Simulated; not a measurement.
# Charge state +1 of V_I in MgI2 (P-3m1)

Wanted: the geometry of V_I at charge +1 in MgI2 (P-3m1), and the states that it brings. We take a cell of 54 host atoms with 1 I taken out.

Main program and level: unnamed code; plane-wave PAW DFT, PBEsol and PBEsol with spin-orbit coupling; relaxation and single points of a defect supercell at fixed charge in a uniform background.

## 1. The starting structure

The cell holds 53 atoms: 18 Mg and 35 I. Cell: a = 12.389 Å, b = 12.389 Å, c = 14.051 Å, α = 90.0°, β = 90.0°, γ = 120.0°. It derives from MgI2 (space group P-3m1). Nearest the centre at fractional (0.556, 0.444, 0.381): Mg45 at 2.91 Å, Mg51 at 2.91 Å, Mg27 at 2.91 Å, I23 at 4.10 Å, I46 at 4.10 Å, I28 at 4.10 Å, I21 at 4.13 Å, I44 at 4.13 Å. The cell carries charge +1.

As a file:

```xyz
53
Lattice="12.3894 0.0000 0.0000 -6.1947 10.7295 0.0000 0.0000 0.0000 14.0514" Properties=species:S:1:pos:R:3 pbc="T T T"
Mg    0.0000    0.0000    0.0000
I     0.0000    2.3843    1.6689
I     2.0649    1.1922    5.3568
Mg    0.0000    0.0000    7.0257
I     0.0000    2.3843    8.6946
I     2.0649    1.1922   12.3824
Mg   -2.0649    3.5765    0.0000
I    -2.0649    5.9608    1.6689
I     0.0000    4.7687    5.3568
Mg   -2.0649    3.5765    7.0257
I    -2.0649    5.9608    8.6946
I     0.0000    4.7687   12.3824
Mg   -4.1298    7.1530    0.0000
I    -4.1298    9.5373    1.6689
I    -2.0649    8.3452    5.3568
Mg   -4.1298    7.1530    7.0257
I    -4.1298    9.5373    8.6946
I    -2.0649    8.3452   12.3824
Mg    4.1298    0.0000    0.0000
I     4.1298    2.3843    1.6689
I     6.1947    1.1922    5.3568
Mg    4.1298    0.0000    7.0257
I     4.1298    2.3843    8.6946
I     6.1947    1.1922   12.3824
Mg    2.0649    3.5765    0.0000
I     2.0649    5.9608    1.6689
Mg    2.0649    3.5765    7.0257
I     2.0649    5.9608    8.6946
I     4.1298    4.7687   12.3824
Mg    0.0000    7.1530    0.0000
I     0.0000    9.5373    1.6689
I     2.0649    8.3452    5.3568
Mg    0.0000    7.1530    7.0257
I     0.0000    9.5373    8.6946
I     2.0649    8.3452   12.3824
Mg    8.2596    0.0000    0.0000
I     8.2596    2.3843    1.6689
I    10.3245    1.1922    5.3568
Mg    8.2596    0.0000    7.0257
I     8.2596    2.3843    8.6946
I    10.3245    1.1922   12.3824
Mg    6.1947    3.5765    0.0000
I     6.1947    5.9608    1.6689
I     8.2596    4.7687    5.3568
Mg    6.1947    3.5765    7.0257
I     6.1947    5.9608    8.6946
I     8.2596    4.7687   12.3824
Mg    4.1298    7.1530    0.0000
I     4.1298    9.5373    1.6689
I     6.1947    8.3452    5.3568
Mg    4.1298    7.1530    7.0257
I     4.1298    9.5373    8.6946
I     6.1947    8.3452   12.3824
```

Screening for the image-charge correction: ε∞ = (4.46, 4.46, 3.81), ε0 = (8.67, 8.67, 4.48), computed on the host (DFPT, PBEsol).

The cell's shortest repeat is 12.4 Å.

## 2. Relaxation, PBEsol

Random displacements of about 0.05 Å break the site symmetry at the start, so that the relaxation can reach a distorted minimum if there is one. Forces are taken at one point at (¼, ¼, ¼). The cell holds 1 electron fewer than the neutral one, with a uniform background that keeps it neutral on the whole.

Input file qp1.relax/input.yaml:

```yaml
crystal:
  lattice:
    - [4.12978682, 3.0e-08, 0.0]
    - [-2.06489344, 3.57650028, 0.0]
    - [0.0, 0.0, 7.02568695]
  atoms:
    - { symbol: Mg, position: [0.0, 0.0, 0.0] }
    - { symbol: I, position: [0.333333, 0.666667, 0.237548] }
    - { symbol: I, position: [0.666667, 0.333333, 0.762452] }
  supercell: [3, 3, 2]
  defects: [{ vacancy: 26 }]
total_charge: 1
basis:
  ecutwfc: 420
  xc_grid: 2
hamiltonian:
  xc: pbesol
  pseudopotentials: { kind: paw, paw: { folder: soft_1 }, xc_functional: pbe }
kpoints:
  mp_grid: { grid: [1, 1, 1], shift: [0.25, 0.25, 0.25] }
scf:
  occupations: { method: fixed }
  max_iter: 100
output:
  forces: true
  charged_corrections:
    epsilon: [4.46, 4.46, 3.81]
    static_epsilon: [8.67, 8.67, 4.48]
    defect_position: [0.555556, 0.444444, 0.381227]
relax:
  f_tol: 0.02
  max_steps: 60
  random_displacement: { amplitude: 0.05, seed: 2011 }
checkpoint:
  write: "../qp1.relax.run"
  compress: false
  write_wavefunctions: true
  write_every: 100000
```

Command:

```sh
$ dft run input.yaml --threads 5 --pin off --max-ram 65945MiB --backend cuda --events-out ev --progress --plain --runs-dir out
```

Numbers of over 12 decimals in the logs are rounded to 6 here.

The program printed:

```text
[... repeated set-up lines and file paths are left out, and long positions are rounded to six places ...]
Engine: dft, x86_64-unknown-linux-gnu
Pseudopotentials: kind: paw
Pseudopotential: Mg, paw, valence charge 10, recommended cutoff 420 eV (normal), soft_1/Mg.paw
Pseudopotential: I, paw, valence charge 17, recommended cutoff 420 eV (normal), soft_1/I.paw
Functional definition: PBEsol
  exchange = pbesol_x
  correlation = pbesol_c
device memory: the entry about to start is reckoned to put 6.1 GiB on a device that reports 70.6 GiB free
GPU FFT provider: cuFFT
GPU libraries: cuBLAS 13.8.2, cuFFT 12.4.0, cuSOLVER 12.3.4
Crystal: 53 atoms, lattice volume = 1867.872 Å³
Basis set: ecut = 420 eV, 36557 PW (Γ), exchange–correlation on 180×180×192 points (8 copies of the dense FFT grid, shifted against one another)
Bands: 465, of which v1, the nominal top of the filled ones, is band 387 counted from 1 (386 counted from 0)
Symmetry: 1 space group operations
k-points: 1
Non-local potential: Mg, projectors of the file, l = 0: 3, l = 1: 2, l = 2: 1
Non-local potential: I, projectors of the file, l = 0: 2, l = 1: 2, l = 2: 2, l = 3: 1
PAW form: soft (Blöchl's): semilocal exchange-correlation on the pseudo side does not see the compensation charge
PAW frozen core: Mg, regenerated for the run's functional, and the local potential with it (the file was generated under x = pbe(κ = 0.804, μ = 0.219515), c = pbe(β = 0.066725))
PAW frozen core: I, regenerated for the run's functional, and the local potential with it (the file was generated under x = pbe(κ = 0.804, μ = 0.219515), c = pbe(β = 0.066725))
PAW one-centre angular grid: Mg, 110 points (default); XC on 64 Gauss nodes
PAW one-centre angular grid: I, 590 points (default); XC on 64 Gauss nodes
Initial density: superposition of atomic densities (chi_scale 0.1, normalization cell), built separately for each of the 2 bonded fragments (scf.initial_density.interfragment_charge_transfer: auto; true builds it for the cell as a whole; [...]
Initial wavefunctions: pseudopotential atomic-orbital guess
GPU buffer pool allocated for 777600 grid points (all kernels)
GPU transforms: local potential and band sums: pruned to the plane-wave sphere, on 81×81×96
Functional: x = pbesol(κ = 0.804, μ = 0.123457), c = pbesol(β = 0.046)
SCF iter   1: F=—  HF=-294632.274604 eV  |F-HF|=—  |Δ(HF+E_count)|=         —  Δρ=4.12e-2  dr2=7.53e1  ethr=3.10e-3  ⟨swp⟩=5.0  Hψ=1686  notcnv=0  defer=73
preconditioner: auto → Resta (q_TF=auto, 2.356 Å⁻¹)  ε∞=3.2  [insulator: Δε(μ)=2.270 eV  Ē_g=9.706 eV  n_scr=406 (ndim 8)  ℏωp=14.4 eV  f_vac=0.101  ε∞_Penn≈3.2]
SCF iter   2: F=—  HF=-294613.283448 eV  |F-HF|=—  |Δ(HF+E_count)|=    1.90e1  Δρ=1.66e-2  dr2=6.20e0  ethr=3.10e-3  ⟨swp⟩=4.0  Hψ=902  notcnv=0  defer=76
SCF iter   3: F=—  HF=-294612.244592 eV  |F-HF|=—  |Δ(HF+E_count)|=    1.04e0  Δρ=5.82e-3  dr2=6.59e-1  ethr=8.01e-4  ⟨swp⟩=3.0  Hψ=599  notcnv=0  defer=76
SCF iter   4: F=—  HF=-294612.238099 eV  |F-HF|=—  |Δ(HF+E_count)|=   6.49e-3  Δρ=1.05e-3  dr2=7.14e-2  ethr=8.51e-5  ⟨swp⟩=3.0  Hψ=907  notcnv=0  defer=76
SCF iter   5: F=—  HF=-294612.236546 eV  |F-HF|=—  |Δ(HF+E_count)|=   1.55e-3  Δρ=3.98e-4  dr2=8.21e-3  ethr=9.22e-6  ⟨swp⟩=4.0  Hψ=504  notcnv=0  defer=76
SCF iter   6: F=—  HF=-294612.243073 eV  |F-HF|=—  |Δ(HF+E_count)|=   6.53e-3  Δρ=1.35e-4  dr2=1.07e-3  ethr=1.06e-6  ⟨swp⟩=3.0  Hψ=573  notcnv=0  defer=76
SCF iter   7: F=—  HF=-294612.244918 eV  |F-HF|=—  |Δ(HF+E_count)|=   1.84e-3  Δρ=4.63e-5  dr2=1.11e-4  ethr=1.38e-7  ⟨swp⟩=4.0  Hψ=576  notcnv=0  defer=76
SCF iter   8: F=—  HF=-294612.245191 eV  |F-HF|=—  |Δ(HF+E_count)|=   2.74e-4  Δρ=1.74e-5  dr2=1.34e-5  ethr=1.43e-8  ⟨swp⟩=3.0  Hψ=886  notcnv=0  defer=76
SCF iter   9: F=-294612.245259 eV  HF=-294612.245252 eV  |F-HF|=6.77e-6  |Δ(HF+E_count)|=   6.05e-5  Δρ=5.27e-6  dr2=1.46e-6  ethr=1.29e-9  ⟨swp⟩=4.0  Hψ=1348  notcnv=0
SCF 1 converged in 9 iterations: F = -294612.245259 eV  dr2 = 1.46e-6
  greatest PAW one-centre occupation: 1.000 electrons in one spin orbital (limit 2), on the Mg atom at site 47 (counted from 0), in its partial waves of l = 0
relax step   1: F+E_penalty+E_count = -294612.24525850 eV  Δ(F+E_penalty+E_count) = +0.000e0 eV  max|allowed force component| = 9.273e-1 eV/Å  Δτ_max = 0.0000 Å  (9 SCF iters, dr2 threshold 1.00e-5 eV, accepted)
[... the SCF cycles and remarks between the steps are left out from here to the last step ...]
relax step   2: F+E_penalty+E_count = -294612.89397886 eV  Δ(F+E_penalty+E_count) = -6.487e-1 eV  max|allowed force component| = 3.482e-1 eV/Å  Δτ_max = 0.1946 Å  (6 SCF iters, dr2 threshold 5.37e-5 eV, accepted)
relax step   3: F+E_penalty+E_count = -294613.00645280 eV  Δ(F+E_penalty+E_count) = -1.125e-1 eV  max|allowed force component| = 3.353e-2 eV/Å  Δτ_max = 0.1263 Å  (7 SCF iters, dr2 threshold 7.58e-6 eV, accepted)
SCF iter   1: F=—  HF=-294613.005850 eV  |F-HF|=—  |Δ(HF+E_count)|=         —  Δρ=6.84e-4  dr2=5.48e-3  ethr=8.33e-6  ⟨swp⟩=7.0  Hψ=1052  notcnv=0  defer=76
SCF iter   2: F=—  HF=-294613.004941 eV  |F-HF|=—  |Δ(HF+E_count)|=   9.09e-4  Δρ=3.52e-4  dr2=1.26e-3  ethr=7.08e-7  ⟨swp⟩=2.0  Hψ=712  notcnv=0  defer=76
SCF iter   3: F=—  HF=-294613.005252 eV  |F-HF|=—  |Δ(HF+E_count)|=   3.11e-4  Δρ=3.80e-5  dr2=2.63e-5  ethr=1.63e-7  ⟨swp⟩=2.0  Hψ=783  notcnv=0  defer=76
SCF iter   4: F=—  HF=-294613.008257 eV  |F-HF|=—  |Δ(HF+E_count)|=   3.01e-3  Δρ=1.19e-5  dr2=3.99e-6  ethr=3.40e-9  ⟨swp⟩=2.0  Hψ=781  notcnv=0  defer=76
SCF iter   5: F=—  HF=-294613.008259 eV  |F-HF|=—  |Δ(HF+E_count)|=   2.27e-6  Δρ=3.87e-6  dr2=1.15e-6  ethr=5.15e-10  ⟨swp⟩=2.0  Hψ=588  notcnv=0  defer=76
SCF iter   6: F=—  HF=-294613.008260 eV  |F-HF|=—  |Δ(HF+E_count)|=   3.31e-7  Δρ=1.40e-6  dr2=1.15e-7  ethr=1.49e-10  ⟨swp⟩=2.0  Hψ=499  notcnv=0  defer=76
SCF iter   7: F=-294613.008260 eV  HF=-294613.008260 eV  |F-HF|=1.85e-8  |Δ(HF+E_count)|=   2.00e-7  Δρ=5.44e-7  dr2=1.66e-8  ethr=1.29e-11  ⟨swp⟩=4.0  Hψ=1335  notcnv=0
SCF 4 converged in 7 iterations: F = -294613.008260 eV  dr2 = 1.66e-8
relax step   4: F+E_penalty+E_count = -294613.00825991 eV  Δ(F+E_penalty+E_count) = -1.807e-3 eV  max|allowed force component| = 1.149e-2 eV/Å  Δτ_max = 0.0164 Å  (7 SCF iters, accepted)
NSCF: frozen V_eff on 1 k-points
the band table was solved once a step of the walk had ended and its energy, with any forces and stress, was formed, with the checks that follow a solve (2781 applications of the Hamiltonian). They found nothing against the state; [...]
SCF converged after 7 iterations
Free energy (F): -294613.008260 eV
Harris-Foulkes:  -294613.008260 eV  (|F-HF|=1.85e-8)
Internal energy: -294613.008260 eV  (E = F + TS)
E sigma→0 (E₀):  -294613.008260 eV
Fermi energy:    4.515972 eV
--- Per-component energies (eV) ---
  E_band       = -20130.926400
  E_kinetic    = 6844.801378
  E_local      = -115386.058077  (includes V_loc(G=0)·N_el)
  E_nonlocal   = 7654.095540
  E_hartree    = 48791.054449
  E_xc         = -4218.478945
  E_vxc        = -4486.758011  (∫ρ·V_xc dr)
  E_paw        = -169883.269882  (= ΣΔE_a)
  E_vpaw       = -12339.033581  (= ΣTr[D̂ρ^β])
  E_aug_tail   = -0.089226  (compensation charges beyond the density's cutoff)
  E_ewald      = -68430.547774
  E_core_change = 15.484277  (= ΣΔE_core)
  E_smearing   = -0.000000  (= −TS)
  E_closure    = 0.000000  (closes the sum)
  E_deformation_potential = 10.966337  (in the stress; not in F)
  Σ components = -294613.008260   (vs F -294613.008260, Δ=0.00e0)
--- Forces (eV/Å), atoms counted from 1 ---
  atom   1  Mg     0.00145190    -0.00025842    -0.00132900
  atom   2  I     -0.00177959     0.00003363     0.00056947
  atom   3  I      0.00420235     0.00401973    -0.00079228
  [... 17 atoms left out ...]
  atom  21  I      0.00517308     0.00078058    -0.00010158
  [... 1 atom left out ...]
  atom  23  I     -0.00098058     0.00883302    -0.00244767
  [... 3 atoms left out ...]
  atom  27  Mg     0.01086625     0.00546884    -0.00875378
  atom  28  I      0.00769549    -0.00311453    -0.00516030
  [... 15 atoms left out ...]
  atom  44  I      0.00075478    -0.00069900     0.00076694
  atom  45  Mg    -0.00615542     0.00524481    -0.00550487
  atom  46  I     -0.01149360    -0.00592976     0.00057799
  [... 3 atoms left out ...]
  atom  50  I     -0.00085935    -0.00236020    -0.00017126
  atom  51  Mg     0.00035576    -0.00932945    -0.00818959
  [... 2 atoms left out ...]
  max |Σ_I F_I| component: 8.39e-5 eV/Å
--- Charged-cell corrections in eV (Makov–Payne, q = +1.000 e, ε = [8.670, 8.670, 4.480]) ---
  F (periodic)     = -294613.008260  (uncorrected; the corrections below are reported, never added to it)
  E_corr1          = +0.214973  (monopole, q²α_M/2ε̄L, of the cell on which ε is isotropic)
  F Makov-Payne    = -294612.793287  (F + E_corr1; no measured alignment; for a localised charge, not one spread in a band: unchecked)
  no potential alignment in this run, which stands beside a crystal: run the host's input off dft write-host-input, and read the two finished runs by dft place-levels (neither reads a slab, a wire or a sheet, whose cell leaves a vacuum)
--- Band table (eV) ---
  k-point 0: bands = ["-70.6239", "-70.6238", "-70.6136", "-70.5156", [... 457 left out ...] "11.6702", "11.6966", "11.7406", "11.7959"]
--- Relaxed structure (4 steps of the walk, 4 accepted, 0 SCFs on fresh bases) ---
  F+E_penalty+E_count = -294613.00825991 eV   max|allowed force component| = 1.149e-2 eV/Å
  atoms:
    - { symbol: Mg, position: [0.000377, -0.000118, 7.2840336808854224e-6] }
    - { symbol: I, position: [0.111803, 0.222091, 0.118510] }
    - { symbol: I, position: [0.222578, 0.114936, 0.380302] }
    [... 17 atoms left out ...]
    - { symbol: I, position: [0.557653, 0.114514, 0.379795] }
    [... 1 atom left out ...]
    - { symbol: I, position: [0.448031, 0.228650, 0.608351] }
    [... 3 atoms left out ...]
    - { symbol: Mg, position: [0.305659, 0.319590, 0.510006] }
    - { symbol: I, position: [0.447744, 0.551950, 0.609740] }
    [... 15 atoms left out ...]
    - { symbol: I, position: [0.885054, 0.441885, 0.379685] }
    - { symbol: Mg, position: [0.680140, 0.319530, 0.508623] }
    - { symbol: I, position: [0.771387, 0.551840, 0.608314] }
    [... 3 atoms left out ...]
    - { symbol: I, position: [0.884747, 0.777084, 0.380294] }
    - { symbol: Mg, position: [0.680154, 0.693960, 0.510068] }
    [... 2 atoms left out ...]
```

It took 7.7 s on 1 × NVIDIA H100 80GB HBM3 with 5 threads of AMD EPYC 7R13 (Zen 3), shared host; peak memory 2 GiB.

The steps of the relaxation:

| step | energy less that of the first step (eV) | largest force component (eV/Å) |
| --- | --- | --- |
| 1 | 0.0000 | 0.9273 |
| 2 | -0.6487 | 0.3482 |
| 3 | -0.7612 | 0.0335 |
| 4 | -0.7630 | 0.0115 |

The atoms that moved most (Å, from the sites as typed, ahead of the random displacement):

| atom | dx | dy | dz | length |
| --- | --- | --- | --- | --- |
| Mg27 | -0.259 | -0.147 | 0.141 | 0.330 |
| Mg51 | -0.003 | 0.293 | 0.142 | 0.326 |
| Mg45 | 0.251 | -0.148 | 0.122 | 0.316 |
| I5 | -0.082 | -0.057 | 0.133 | 0.167 |
| I52 | 0.011 | 0.097 | 0.133 | 0.165 |
| I46 | -0.057 | -0.040 | -0.146 | 0.162 |
| I23 | 0.003 | 0.069 | -0.146 | 0.161 |
| I40 | 0.078 | -0.045 | 0.123 | 0.153 |

The largest force component ends at 0.0115 eV/Å, within the tolerance of 0.02 eV/Å. The energy fell by 0.76 eV, counted from the randomly displaced start.

Neighbours of the ideal centre at the end:

| atom | distance (Å) |
| --- | --- |
| Mg45 | 3.220 |
| Mg51 | 3.232 |
| Mg27 | 3.235 |
| I46 | 3.943 |
| I23 | 3.943 |
| I28 | 3.956 |
| I44 | 4.098 |
| I32 | 4.100 |
| I50 | 4.100 |
| I21 | 4.101 |
| I9 | 4.103 |
| I3 | 4.104 |

## 3. Single point on the relaxed structure

This run also reports how far each state near the gap is spread.

Input file qp1.semi/input.yaml:

```yaml
crystal:
  checkpoint: "../qp1.relax.run"
  host: checkpoint
total_charge: 1
basis:
  ecutwfc: 420
  xc_grid: 2
hamiltonian:
  xc: pbesol
  pseudopotentials: { kind: paw, paw: { folder: soft_1 }, xc_functional: pbe }
kpoints:
  mp_grid: { grid: [1, 1, 1], shift: [0.25, 0.25, 0.25] }
scf:
  occupations: { method: fixed }
  max_iter: 100
output:
  forces: true
  charged_corrections:
    epsilon: [4.46, 4.46, 3.81]
    static_epsilon: [8.67, 8.67, 4.48]
    defect_position: [0.555556, 0.444444, 0.381227]
  eigenvalues: true
  eigenstates: { localisation: true }
  populations: true
checkpoint:
  read: "../qp1.relax.run"
  write: "../qp1.semi.run"
  compress: false
  write_wavefunctions: false
  write_every: 100000
```

The program printed:

```text
[...]
crystal.checkpoint: the structure is that of <dir>, a `relax` run, at its step 4: its result, under pbesol at a charge of 1 e; 53 atoms read, 0 with a starting moment; crystal.structure_sha256 for this input is
[...]
GPU FFT provider: cuFFT
GPU libraries: cuBLAS 13.8.2, cuFFT 12.4.0, cuSOLVER 12.3.4
Crystal: 53 atoms, lattice volume = 1867.872 Å³
Basis set: ecut = 420 eV, 36557 PW (Γ), exchange–correlation on 180×180×192 points (8 copies of the dense FFT grid, shifted against one another)
Bands: 465, of which v1, the nominal top of the filled ones, is band 387 counted from 1 (386 counted from 0)
Symmetry: 1 space group operations
[...]
k-points: 1
[...]
Stability of the state it starts from, as read at its close in the unpolarized treatment: not read negative (Ritz values of 1 − χ₀K, real part plus size of imaginary part, from 1.0 to 1.2, by its mixing steps under no symmetry)
[...]
GPU buffer pool allocated for 777600 grid points (all kernels)
[...]
SCF iter   1: F=—  HF=-294613.008260 eV  |F-HF|=—  |Δ(HF+E_count)|=         —  Δρ=5.45e-7  dr2=1.66e-8  ethr=6.78e-12  ⟨swp⟩=3.0  Hψ=1150  notcnv=0
[...]
SCF iter   2: F=-294613.008260 eV  HF=-294613.008260 eV  |F-HF|=1.42e-8  |Δ(HF+E_count)|=   1.00e-8  Δρ=2.99e-7  dr2=6.11e-9  ethr=2.15e-12  ⟨swp⟩=3.0  Hψ=1199  notcnv=0
SCF 1 converged in 2 iterations: F = -294613.008260 eV  dr2 = 6.11e-9
[...]
SCF converged after 2 iterations
Free energy (F): -294613.008260 eV
[...]
Internal energy: -294613.008260 eV  (E = F + TS)
E sigma→0 (E₀):  -294613.008260 eV
Fermi energy:    4.515974 eV
[...]
--- Forces (eV/Å), atoms counted from 1 ---
  atom   1  Mg     0.00145028    -0.00025777    -0.00132672
  atom   2  I     -0.00177037     0.00003908     0.00056230
  [... 18 atoms left out ...]
  atom  21  I      0.00516434     0.00078586    -0.00010410
  [... 1 atom left out ...]
  atom  23  I     -0.00097519     0.00882622    -0.00243716
  [... 3 atoms left out ...]
  atom  27  Mg     0.01085703     0.00546439    -0.00874906
  atom  28  I      0.00769280    -0.00310712    -0.00514749
  [... 3 atoms left out ...]
  atom  32  I      0.00288954    -0.00166522    -0.00213717
  [... 11 atoms left out ...]
  atom  44  I      0.00074438    -0.00069313     0.00076420
  atom  45  Mg    -0.00614756     0.00524233    -0.00550229
  atom  46  I     -0.01148884    -0.00593144     0.00058777
  [... 3 atoms left out ...]
  atom  50  I     -0.00085981    -0.00237151    -0.00017670
  atom  51  Mg     0.00035666    -0.00932168    -0.00818708
  [... 2 atoms left out ...]
  max |Σ_I F_I| component: 3.35e-5 eV/Å
[...]
F Makov-Payne    = n/a  (the rows are of the electrons' constant alone; dft place-levels tells what screens the charge)
[...]
--- Band table (eV) ---
[...]
--- Löwdin populations: 53 sites ---
  site symbol       q [e]
     0     Mg      8.6509
     1      I     17.5582
  [... 18 atoms left out ...]
    20      I     17.5336
  [... 1 atom left out ...]
    22      I     17.5366
  [... 3 atoms left out ...]
    26     Mg      8.6503
    27      I     17.5368
  [... 3 atoms left out ...]
    31      I     17.5330
  [... 11 atoms left out ...]
    43      I     17.5336
    44     Mg      8.6510
    45      I     17.5366
  [... 3 atoms left out ...]
    49      I     17.5371
    50     Mg      8.6503
  [... 2 atoms left out ...]
  spilling = 0.005295 (of n_electrons = 774.000000)
```

Run time: 3.9 s. Hardware: 1 × NVIDIA H100 80GB HBM3 with 5 threads; peak memory 1.6 GiB; 9.7 s of CPU time.

States next to the filling edge at the first k-point, on the run's own zero (eigenstates.tsv). The participation number counts the atoms that a state is spread over, of 53; bands count from 0.

| spin | band | energy (eV) | occupation | participation | largest share on | share |
| --- | --- | --- | --- | --- | --- | --- |
| both | 381 | 4.238 | 2.00 | 22.0 | I8 | 0.09 |
| both | 382 | 4.249 | 2.00 | 22.4 | I31 | 0.08 |
| both | 383 | 4.326 | 2.00 | 27.3 | I20 | 0.05 |
| both | 384 | 4.370 | 2.00 | 21.7 | I12 | 0.05 |
| both | 385 | 4.385 | 2.00 | 23.1 | I6 | 0.06 |
| both | 386 | 4.516 | 2.00 | 21.6 | I37 | 0.05 |
| both | 387 | 7.859 | 0.00 | 15.7 | Mg45 | 0.16 |
| both | 388 | 8.096 | 0.00 | 20.4 | Mg27 | 0.10 |
| both | 389 | 8.263 | 0.00 | 18.4 | Mg51 | 0.13 |
| both | 390 | 8.367 | 0.00 | 22.5 | Mg4 | 0.12 |
| both | 391 | 8.470 | 0.00 | 26.4 | Mg25 | 0.08 |

Under PBEsol at one point at (¼, ¼, ¼), the highest filled state is spread over 22 of 53 atoms, and the lowest empty one, 3.34 eV above it, is spread over 16 of 53 atoms.

(Part 1 of 2 ends here.)

[Logs are printed without paths, hosts, clocks, repeated set-up lines and the standing remarks that a program may print on its own settings, such as how far it seeks lower states.]

[Hosts, paths, dates, database ids (printed as entryN), source tags and the programs' standing remarks are cut or masked in the printed files.]

[A defect's name tells the site on which it was built; relaxed atoms can leave that site.]

[For some hosts the program warned that the k-mesh of the response run may be too coarse for force constants and the static dielectric constant; such warnings are not shown here.]
